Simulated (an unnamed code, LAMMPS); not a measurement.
## Ionic liquid EMIM+ formate with water at 400 K (133 atoms): a reference run and its variants

Density of this cell: 1.09 g/cm³. The cell holds 133 atoms: 35 C, 10 N, 72 H and 16 O. Its edges and angles: a = 11.074 Å, b = 11.074 Å, c = 11.074 Å, α = 90.0°, β = 90.0°, γ = 90.0°. 5 EMIM+, 5 formate, 6 H2O placed at random, at 1.09 g/cm³; overlaps pushed apart, then 10 ps at 700 K with MMFF94 bonds, angles, torsions, charges and radii (Halgren, J. Comput. Chem. 17, 490 (1996)) in harmonic and 12-6 forms; SPC/E water (Berendsen, Grigera and Straatsma, J. Phys. Chem. 91, 6269 (1987)); charges of ions scaled by 0.8. Snapshot after 30 ps at 400 K and fixed volume.

Geometry: as built.

Reference run: Kohn-Sham DFT, PBE+D3(BJ), PAW (set soft_2), plane waves (unnamed code), cutoff 420 eV, Γ point, fermi-dirac smearing of 0.025 eV.

```
r.m.s. force component                           : 0.9606 eV/Å
pressure                                         : 1.47 GPa
gap (highest filled to lowest empty level) : 2.661 eV
SCF cycles                                       : 11
time                                             : 14 s on 8 threads of Intel Xeon Platinum 8259CL at 2.50GHz (Skylake/Cascade Lake), shared host
```

Q: Estimate how much each variant changes the results, and its time and memory.
- k-mesh 2×2×2
- functional HSE06+D3(BJ)
- support functions high
- dispersion D3(BJ)+ATM
- basis.ecutrho_ratio = 6

Each row is set against the plane-wave reference (Kohn-Sham DFT, PBE+D3(BJ), PAW (set soft_2), plane waves; r.m.s. force component 0.961 eV/Å). Energies are set beside the reference only for runs with its functional, potentials and electron count. Times are for 8 threads of Intel Xeon Platinum 8259CL at 2.50GHz (Skylake/Cascade Lake), shared host. The reference's time includes grids, which some other runs skip.

```tsv
run	Δ force, r.m.s. (meV/Å)	share of r.m.s. force (%)	Δ energy (meV/atom)	Δ pressure (GPa)	Δ gap (eV)	cycles	time	host memory (GiB)
reference	-	-	-	-	-	11	14 s	1.7
k-mesh 2×2×2	1.66	0.173	0.204	-0.0016	-0.0014	11	65 s	13
functional HSE06+D3(BJ)	279	29.0	-	-2.65	1.65	19	1.8 min	3.5
support functions high	6.42	0.668	-4.05	-0.0427	-5.0e-4	20	4.2 min	8.7
dispersion D3(BJ)+ATM	1.82	0.189	-	0.0631	0	11	11 s	1.7
basis.ecutrho_ratio = 6	0.002	2.0e-4	-0.0014	0	0	11	12 s	2.0
```

Among the changes of functional, dispersion, potentials or spin set against this reference, functional HSE06+D3(BJ) moves the forces most, by 279 meV/Å r.m.s. (29 %). Among numerical settings the force difference runs from 0.002 meV/Å (basis.ecutrho_ratio = 6) to 6.4 meV/Å (support functions high). At 133 atoms the run with support functions high takes roughly 19 times the time of plane waves (whose run also made extra analyses, so the like-for-like ratio is larger), in 20 SCF cycles against 11. In energy the support functions at preset levels lie below plane waves at 420 eV. Their grid holds more waves than that cutoff, so part of the difference is likely the reference's own basis error. The gap changes by +1.65 eV with HSE06 (besides, the parameters of the dispersion term change with the functional). 

[Logs are printed without paths, hosts, clocks, repeated set-up lines and the standing remarks that a program may print on its own settings, such as how far it seeks lower states.]

[Hosts, paths, dates, database ids (printed as entryN), source tags and the programs' standing remarks are cut or masked in the printed files.]

[The MMFF94 radii named for the starting cell were scaled by 0.96; in molecules described by MMFF94, hydrogen bound to N, O or S took a small fixed 12-6 site in their place.]
